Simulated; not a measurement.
# Ca_B-H (0) in a 216-atom cell of BN (F-43m), part 2 of 3

Aim: the structure, spin and electronic states of Ca_B-H in BN (F-43m) with charge 0. The model is a cell of 216 host atoms with 1 Ca put on a site of the host and 1 H added.

Plane-wave PAW DFT, LDA; relaxation and single points of a defect supercell.

So far. Step 2 (Geometry, LDA): Neighbours of the added atoms: H217: N109 0.99, N39 1.66, N86 1.66 Å.

**3. Single point**

This run also reports how far each state near the gap is spread.

File q0.point/input.yaml:

```yaml
crystal:
  checkpoint: "../q0.relax_smeared.run"
  host: checkpoint
basis:
  ecutwfc: 420
  xc_grid: 2
hamiltonian:
  xc: lda
kpoints:
  mp_grid: { grid: [1, 1, 1] }
scf:
  occupations: { method: fermi_dirac, width: 0.01 }
  max_iter: 80
output:
  forces: true
  eigenvalues: true
  charged_corrections:
    epsilon: 4.61
    static_epsilon: 6.79
    defect_position: [0.5, 0.5, 0.666667]
  eigenstates: { localisation: true }
  populations: true
  band_densities: [{ bands: [v1, v1] }, { bands: [c1, c1] }]
  write_density: true
  write_potential: true
  volumetric_format: npy
checkpoint:
  write: "../q0.point.run"
  compress: false
  write_wavefunctions: false
  write_every: 100000
```

Started as:

```sh
$ dft run input.yaml --threads 8 --pin off --max-ram 14131MiB --backend cpu --events-out ev --progress --plain --runs-dir out
```

Run time: 20 s. Hardware: 8 threads of Arm Neoverse V2, shared host; peak memory 2.2 GiB.

From eigenstates.tsv, first k-point; energies on the run's zero. The participation number counts the atoms that a state is spread over, of 217; bands count from 0.

```csv
spin,band,energy (eV),occupation,participation,largest share on,share
both,430,11.438,2.00,135.6,N118,0.03
both,431,11.438,2.00,135.6,N119,0.03
both,432,11.489,2.00,148.4,N112,0.01
both,433,11.936,2.00,10.6,N112,0.17
both,434,12.084,2.00,8.5,N119,0.24
both,435,12.084,2.00,8.5,N118,0.30
both,436,15.779,0.00,172.0,Ca116,0.02
both,437,15.925,0.00,199.8,Ca116,0.01
both,438,15.925,0.00,199.8,Ca116,0.01
both,439,17.074,0.00,165.7,B113,0.01
both,440,17.074,0.00,165.7,B137,0.01
```

Under LDA at the zone centre alone, the highest filled state is spread over 8 of 217 atoms, and the lowest empty one, 3.70 eV above it, is spread over 172 of 217 atoms.

Valence electrons by atom (Löwdin), nearest atoms first, with the excess over far atoms of the same element, which can also hold differences between inequivalent host sites (the log counts sites from 0):

```csv
atom,distance from the centre (Å),electrons,excess
Ca116,0.13,8.100,-
N119,1.91,5.520,0.262
N112,1.91,5.520,0.262
N118,1.91,5.520,0.262
N109,2.07,5.468,0.209
B185,2.59,2.751,0.037
B178,2.59,2.751,0.037
B115,2.59,2.751,0.037
```

Smooth density of the highest filled band in the ac plane at fractional y = 0.500, through the centre, with atoms of B and Ca within 0.45 Å of it.

Ten steps, logarithmic in the rise over the least value, from '0' (0.00 × 1e-2 Å⁻³) to '9' (9.38 × 1e-2 Å⁻³), each cell a mean:
```
000013310000000000000101320000
000011123311210001102432111000
000000135411210001213553000000
000000123311000000111332000000
000000000001342244301110000000
000000011014664256630121000000
000000000024567466640011000000
000000000001378753320000000000
000000000001699875420000000000
000000001002578666530111000000
000000011101233145421221000000
000000001000000022101110000000
000000000001000000003442000000
000000000001100001003442000000
000000000000000000001221220000
000000000000000000000002311000
000000000000000000000001122200
000000000000000000000000012100
110000000000000000000000000011
110000000000000000000000000011
120000000000000000000000000001
110110000000000000000000001100
001221000000000000000000012200
000221210000000000000002212100
```
Columns run along a (10.7 Å), rows up along c (10.7 Å). Atoms in or near the plane, at fractional coordinates: B at (0.00, 0.17), B at (0.16, 0.00), B at (0.00, 0.50), B at (0.16, 0.33), B at (0.00, 0.83), B at (0.17, 0.67), B at (0.33, 0.17), B at (0.50, 0.00), B at (0.33, 0.49), B at (0.50, 0.33), B at (0.33, 0.84), Ca at (0.49, 0.66), B at (0.67, 0.17), B at (0.84, 0.00) and more.

Smooth density of the lowest empty band in the ac plane at fractional y = 0.500, through the centre, with atoms of B and Ca within 0.45 Å of it.

Ten steps, logarithmic in the rise over the least value, from '0' (0.00 × 1e-2 Å⁻³) to '9' (1.11 × 1e-2 Å⁻³), each cell a mean:
```
112454211100135532210003543211
200034443330002555543000244444
420002222454100233345410023344
443100135456410135664542001234
434312577735530578996344124677
335415788614652689996255146776
135527887414788799874255257764
024656875113589987652145456541
112454322331489995210003542111
310023446663477787542000244444
541002346897421455555410023335
554200135799752211235542001244
445303578878762246775343014677
424316899845641678875133046777
124438998623433898752134157765
024547876302334786420134446542
113565321110135532210013553111
200255444431004555542000354443
431023334454101344444200133334
453200124456421012344432100233
434302467744541146774443114677
324304677742441467763254146776
124426776512441677651244267764
024544653201343565420134456541
```
Columns run along a (10.7 Å), rows up along c (10.7 Å). Atoms in or near the plane, at fractional coordinates: B at (0.00, 0.17), B at (0.16, 0.00), B at (0.00, 0.50), B at (0.16, 0.33), B at (0.00, 0.83), B at (0.17, 0.67), B at (0.33, 0.17), B at (0.50, 0.00), B at (0.33, 0.49), B at (0.50, 0.33), B at (0.33, 0.84), Ca at (0.49, 0.66), B at (0.67, 0.17), B at (0.84, 0.00) and more.

Valence density in the ac plane at fractional y = 0.500, through the centre, with atoms of B and Ca within 0.45 Å of it. It is the smooth field of the valence electrons, not physical close to the nuclei.

Ten steps, logarithmic in the rise over the least value, from '_' (0.1 e/Å³) to '@' (5.8 e/Å³), each cell a mean:
```
..::==++++++++==--....::==++++==++==--::..::==++++++++==--..
--================----================----================--
++++====::::--==++++++++====--::--==++++++++====--::--==++++
==++==--..__::--++====++==::..__..--==++--++==--..__::--++==
==++==--....::==++++++++==::____..--==++++++==--::..::==++++
========----============--------::----==========----========
::--==++++++++====::::::--**####**==::::::--==++++++++====--
__::--++====++==--..__..++%%@@@@%%++..____::--++====++==--..
..::==++++==++==--..__..==%%@@@@%%++::__..::==++++==++==--..
--================--::::--++####++==------================--
++++====::::--==++++====--::::::::--====++++====--::--==++++
==++==::..__::--++======--::____..--==++==++==--..__::--++==
==++==--....::==++++==++==--....::--++++==++==--....::==++++
========----====++++========----================----========
::--==++++++++====--::--==++++++++====--::--==++++++++====--
__::--++====++==--..__::--++====++==--..__::--++++==++==--..
..::==++++==++==--....::==++++==++==--....::--++++==++==--..
--====++==========----================----================--
++++====--::--==++++++++====--::--==++++++++====--::--==++++
==++==--..__::--++====++==--..__::--++====++==--..__::--++==
==++==--....::==++++==++==--....::==++++==++==--....::==++++
========----================----================----========
::--==++++++++====--::--==++++++++====--::--==++++++++====--
__::--++====++==::..__::--++====++==--..__..--++++==++==--..
```
Columns run along a (10.7 Å), rows up along c (10.7 Å). Atoms in or near the plane, at fractional coordinates: B at (0.00, 0.17), B at (0.16, 0.00), B at (0.00, 0.50), B at (0.16, 0.33), B at (0.00, 0.83), B at (0.17, 0.67), B at (0.33, 0.17), B at (0.50, 0.00), B at (0.33, 0.49), B at (0.50, 0.33), B at (0.33, 0.84), Ca at (0.49, 0.66), B at (0.67, 0.17), B at (0.84, 0.00) and more.

(Part 2 of 3 ends here.)

[Logs are printed without paths, hosts, clocks, repeated set-up lines and the standing remarks that a program may print on its own settings, such as how far it seeks lower states.]

[Hosts, paths, dates, database ids (printed as entryN), source tags and the programs' standing remarks are cut or masked in the printed files.]

[A defect's name tells the site on which it was built; relaxed atoms can leave that site.]

[For some hosts the program warned that the k-mesh of the response run may be too coarse for force constants and the static dielectric constant; such warnings are not shown here.]
